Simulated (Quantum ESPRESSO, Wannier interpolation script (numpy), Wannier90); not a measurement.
# Fe: Hall response at cheaper and tighter settings, part 3 of 3

Aim: repeat the whole chain for Fe with tighter settings, and see what each step buys.

Quantum ESPRESSO and Wannier90; PBE, plane waves, spinors with spin–orbit coupling; Wannier interpolation.

So far. Step 10 (SCF on spinors, Quantum ESPRESSO): The run ends ferromagnetic, in the typed pattern. Step 10 (SCF on spinors, Quantum ESPRESSO): Against the run before, the free energy moves by -51 meV an atom.

The database entry behind the starting cell differs from later determinations by our own check (an axis about 0.7 % long against later determinations), so it need not match the best structure at ambient conditions.

**12. Berry-phase sums**

Level of this step: Wannier interpolation of PBE plane-wave DFT on spinors with spin-orbit coupling, PseudoDojo norm-conserving fully relativistic potentials; rigid bands, intrinsic parts; majority spin along the axis (Wannier interpolation script (numpy)).

The same sums are made on Wannier90's model.

Input file berry.in:

```
seed = w
model = wannier90
reduce_mesh = true
fermi_energy = 17.28484
temperature = 300
threads = 4
electrons = 8
moments = 0.000 0.000 2.529
meshes = 48 48 48  104 104 104  152 152 152
outer_window = 8.97 65.5
frozen_window = 8.97 21.28
broadening = 0.2
plane = -0.5 -0.5 -0.0  1 0 0  0 1 0
plane_points = 61
node_window = 0.2
node_mesh = 14
```

Run with:

```sh
python berry.py berry.in
```

What it wrote:

```text
Wannier interpolation of Berry-phase quantities

 bands 38, functions 18, k-points 512 (8 8 8), neighbours 12
 states in the outer window: 30 to 37; frozen: 10 to 12
 subspace: Omega_I = 10.4920 A^2 [...]; least singular value of the projections 2.43e-01; [...]; share on the trial orbitals 0.9834
 total spread 19.1562 A^2
   n      centre (A)                     spread (A^2)
   1    0.0000    0.0000    0.0000     1.6990
   2    0.0000    0.0000    0.0000     1.7524
   3    0.0000    0.0000    0.0000     1.6734
   4    0.0000    0.0000    0.0000     1.7425
   5    0.0000    0.0000    0.0000     1.6734
   6    0.0000    0.0000    0.0000     1.7425
[...]
sums are averaged over 16 operations of the point group (8 with time reversal)
 Fermi level of the model for 8 electrons at 300 K: 17.2795 eV (-5 meV from the typed one)
 model ready after 10 s

 anomalous Hall conductivity at the Fermi level (S/cm)
   mesh            T = 0: yz          zx          xy    |  T: yz          zx          xy       seconds   points summed
   48   48   48          0.0         0.0      -489.5  |         0.0         0.0      -538.6      13.3    110592
  104  104  104          0.0         0.0      -490.6  |         0.0         0.0      -661.0      12.0    100352
  152  152  152          0.0         0.0      -668.7  |         0.0         0.0      -627.0      33.0    281600
 mesh 48 48 48: spin Hall z:xy x:yz y:zx      28.4     756.7     759.7; orbital    1409.5    1461.7    1460.0; Nernst   0.000   0.000   1.195
 mesh 104 104 104: spin Hall z:xy x:yz y:zx      65.0     733.1     769.1; orbital    1432.3    1439.1    1484.5; Nernst   0.000   0.000   1.366
 mesh 152 152 152: spin Hall z:xy x:yz y:zx      44.8     729.4     752.3; orbital    1454.0    1473.5    1512.5; Nernst   0.000   0.000   1.079
 largest part removed by the averaging on the shifted mesh 48 48 48 (noise of model and mesh): ahc 4, shc 137, ohc 15

 at the Fermi level, T = 300 K: states below 8.000, density of states 1.246 /eV a cell
 anomalous Nernst conductivity yz zx xy (A/(m K)):     0.000     0.000     1.079
 plasma energies xx yy zz (eV):    6.201    6.201    6.174
 spin moment of the model (muB):    0.000    0.000    2.452
 orbital moment about the atoms (muB):   0.0000   0.0000   0.0600
 spin Hall conductivity ((hbar/e) S/cm); rows current, columns field
   x         0.0        0.0        0.0
             0.0        0.0      729.4
             0.0     -752.3        0.0
   y         0.0        0.0     -729.4
             0.0        0.0        0.0
           752.3        0.0        0.0
   z         0.0       44.8        0.0
           -44.8        0.0        0.0
             0.0        0.0        0.0
 orbital (atom-centred) Hall conductivity ((hbar/e) S/cm); rows current, columns field
   x         0.0        0.0        0.0
             0.0        0.0     1473.5
             0.0    -1512.5        0.0
   y         0.0        0.0    -1473.5
             0.0        0.0        0.0
          1512.5        0.0        0.0
   z         0.0     1454.0        0.0
         -1454.0        0.0        0.0
             0.0        0.0        0.0
[...]
curvature map on 61 x 61 points: largest |Omega| x y z (A^2)       40.2       40.2       98.6

 touching points of neighbouring bands within 0.2 eV: 28 found (4 s; the search isn't exhaustive)
    k (fractional)              lower band  E-EF (eV)  Chern number
   0.1566  -0.1566   0.1711        8       0.102 line or unresolved
  -0.1566   0.1566   0.1711        8       0.102 line or unresolved
   0.4989  -0.4989  -0.2206        7       0.055 line or unresolved
  -0.4989   0.4989  -0.2206        7       0.055 line or unresolved
  -0.1261   0.1261  -0.1172        8       0.069 line or unresolved
   0.1261  -0.1261  -0.1172        8       0.069 line or unresolved
  -0.1016   0.1016   0.0949        8       0.069 line or unresolved
   0.1016  -0.1016   0.0949        8       0.069 line or unresolved
   0.0806  -0.0806  -0.0786        8       0.074 line or unresolved
  -0.0806   0.0806  -0.0786        8       0.074 line or unresolved
  -0.0791   0.0791   0.0781        8       0.075 line or unresolved
   0.2080  -0.2080   0.4416        7      -0.044 line or unresolved
  -0.2080   0.2080   0.4416        7      -0.044 line or unresolved
   0.0337   0.0337  -0.0337        9       0.121       -1
  -0.4708  -0.4708   0.4708        6      -0.109       +1
   0.0811  -0.0811   0.0789        8       0.074 line or unresolved
  -0.0603  -0.4650   0.4650        7       0.115 line or unresolved
  -0.4650  -0.0603   0.4650        7       0.115 line or unresolved
  -0.0603  -0.4650   0.0603        7       0.115 line or unresolved
  -0.4650  -0.0603   0.0603        7       0.115 line or unresolved
  -0.4244   0.4244  -0.1994        7      -0.107 line or unresolved
   0.4244  -0.4244  -0.1994        7      -0.107 line or unresolved
   0.0603   0.4650  -0.0603        7       0.115 line or unresolved
   0.4650   0.0603  -0.0603        7       0.115 line or unresolved
   0.2202  -0.2202   0.4900        7       0.052 line or unresolved
  -0.2202   0.2202   0.4900        7       0.052 line or unresolved
  -0.0337  -0.0337   0.0337        9       0.121       +1
  -0.4755   0.4755   0.2184        7       0.037 line or unresolved

 done after 75 s
```

The job ended after 76 s (4 threads of Arm Neoverse V2, shared host; peak memory 0.71 GiB; 4.5 min of CPU time).

The model follows the run's bands within 1.5 eV of the Fermi energy to 2.8 meV r.m.s. and 21 meV at worst, inside the 50 and 400 meV that were set as limits.

On the meshes from coarse to fine the Hall conductivity along the spin axis at 300 K reads -539, -661 and -627 S/cm. The last step changes it by about 5 %.

On the meshes from coarse to fine the spin Hall component z:xy at 300 K reads 28, 65 and 45 (hbar/e) S/cm. The last step changes it by about 45 %, so the sum is not converged.

**13. Side by side**

| run | Hall conductivity along the spin axis (S/cm) | spin Hall conductivity ((hbar/e) S/cm) | miss along the path near the Fermi energy, r.m.s. (eV) |
| --- | --- | --- | --- |
| 925.2 eV, SCF 8×8×8, Wannier 5×5×5 | -586 | 48 | 0.04 |
| 1047.6 eV, SCF 10×10×10, Wannier 7×7×7 | -795 | 24 | 0.0068 |
| 1224.5 eV, SCF 13×13×13, Wannier 8×8×8 | -627 | 45 | 0.0028 |

The runs together. Anomalous Hall conductivity against shift of the Fermi energy, zero at the neutral filling:

| shift of the Fermi energy (eV) | 925.2 eV, SCF 8×8×8, Wannier 5×5×5 (S/cm) | 1047.6 eV, SCF 10×10×10, Wannier 7×7×7 (S/cm) | 1224.5 eV, SCF 13×13×13, Wannier 8×8×8 (S/cm) |
| --- | --- | --- | --- |
| -1.50 | 116 | 126 | 94.6 |
| -1.35 | 160 | 360 | 129 |
| -1.20 | -988 | -642 | -941 |
| -1.05 | -1819 | -1258 | -1612 |
| -0.95 | -50.7 | -1224 | -278 |
| -0.80 | 430 | 460 | 469 |
| -0.65 | -69.7 | 192 | 58.9 |
| -0.50 | 115 | 183 | 190 |
| -0.35 | -346 | -280 | -267 |
| -0.20 | -504 | -452 | -517 |
| -0.05 | -518 | -793 | -551 |
| 0.00 | -586 | -795 | -627 |
| 0.05 | -632 | -720 | -693 |
| 0.20 | -515 | -556 | -475 |
| 0.35 | -492 | -440 | -455 |
| 0.50 | -414 | -384 | -406 |
| 0.65 | -367 | -368 | -356 |
| 0.80 | -359 | -360 | -353 |
| 0.95 | -360 | -340 | -336 |
| 1.05 | -364 | -342 | -340 |
| 1.20 | -349 | -339 | -319 |
| 1.35 | -359 | -384 | -339 |
| 1.50 | -368 | -399 | -378 |

**14. Results**

```yaml
hall_conductivity_along_the_spin_axis_925p2_ev_scf_8x8x8_wannier_5x5x5: -586 S/cm, in doubt
hall_conductivity_along_the_spin_axis_1047p6_ev_scf_10x10x10_wannier_7x7x7: -795 S/cm
hall_conductivity_along_the_spin_axis_1224p5_ev_scf_13x13x13_wannier_8x8x8: -627 S/cm
```

In words: From the first to the last of the runs compared the Hall conductivity along the spin axis goes from -586 to -627 S/cm; the last two still differ by 168, so even the tightest is not shown to be converged. In doubt for 925.2 eV, SCF 8×8×8, Wannier 5×5×5: the Hall value (not converged in the mesh) and the spin Hall value (on the coarsest mesh the averaging over the point group removed a part that isn't small against it). In doubt for 1047.6 eV, SCF 10×10×10, Wannier 7×7×7: the spin Hall value (on the coarsest mesh the averaging over the point group removed a part that isn't small against it). In doubt for 1224.5 eV, SCF 13×13×13, Wannier 8×8×8: the spin Hall value (not converged in the mesh; on the coarsest mesh the averaging over the point group removed a part that isn't small against it). The spin Hall value goes 48? → 24? → 45? (? marks a value in doubt). The net moment goes 2.47 → 2.32 → 2.46 μB, and the miss along the path 40 → 6.8 → 2.8 meV. Only the intrinsic part is computed; wherever there are carriers, scattering adds side-jump and skew parts of either sign. The typed magnetic state was kept.

Computed beside measured (counted along the magnetisation):

| run | computed (S/cm) | measured | ratio |
| --- | --- | --- | --- |
| 925.2 eV, SCF 8×8×8, Wannier 5×5×5 | 586 | 1032 | 0.57 |
| 1047.6 eV, SCF 10×10×10, Wannier 7×7×7 | 795 | 1032 | 0.77 |
| 1224.5 eV, SCF 13×13×13, Wannier 8×8×8 | 627 | 1032 | 0.61 |

Verdict: The last run gives 0.61 of the measured value, the right size but not more. The cited paper computes 753 S/cm itself, close to the value here, so the miss is not peculiar to this run. The direction of the moments in the measurement isn't matched here. Measured values hold side-jump and skew-scattering parts, disorder and temperature, and differ between samples; the intrinsic part is sensitive to where the functional puts states near the Fermi energy.

[Logs and program files are shortened in this print: banners, set-up blocks, solver, clock and traceback lines can be left out without a mark of their own.]

[Logs are printed without paths, hosts, clocks, repeated set-up lines and the standing remarks that a program may print on its own settings, such as how far it seeks lower states.]

[Hosts, paths, dates, database ids (printed as entryN), source tags and the programs' standing remarks are cut or masked in the printed files.]

[Where a cell is said to come from a database of computed structures, the database is the Materials Project.]

[Lattice constants of own cells that a recipe calls measured were typed without a cited source.]

[This study's Quantum ESPRESSO runs used version 7.5.]
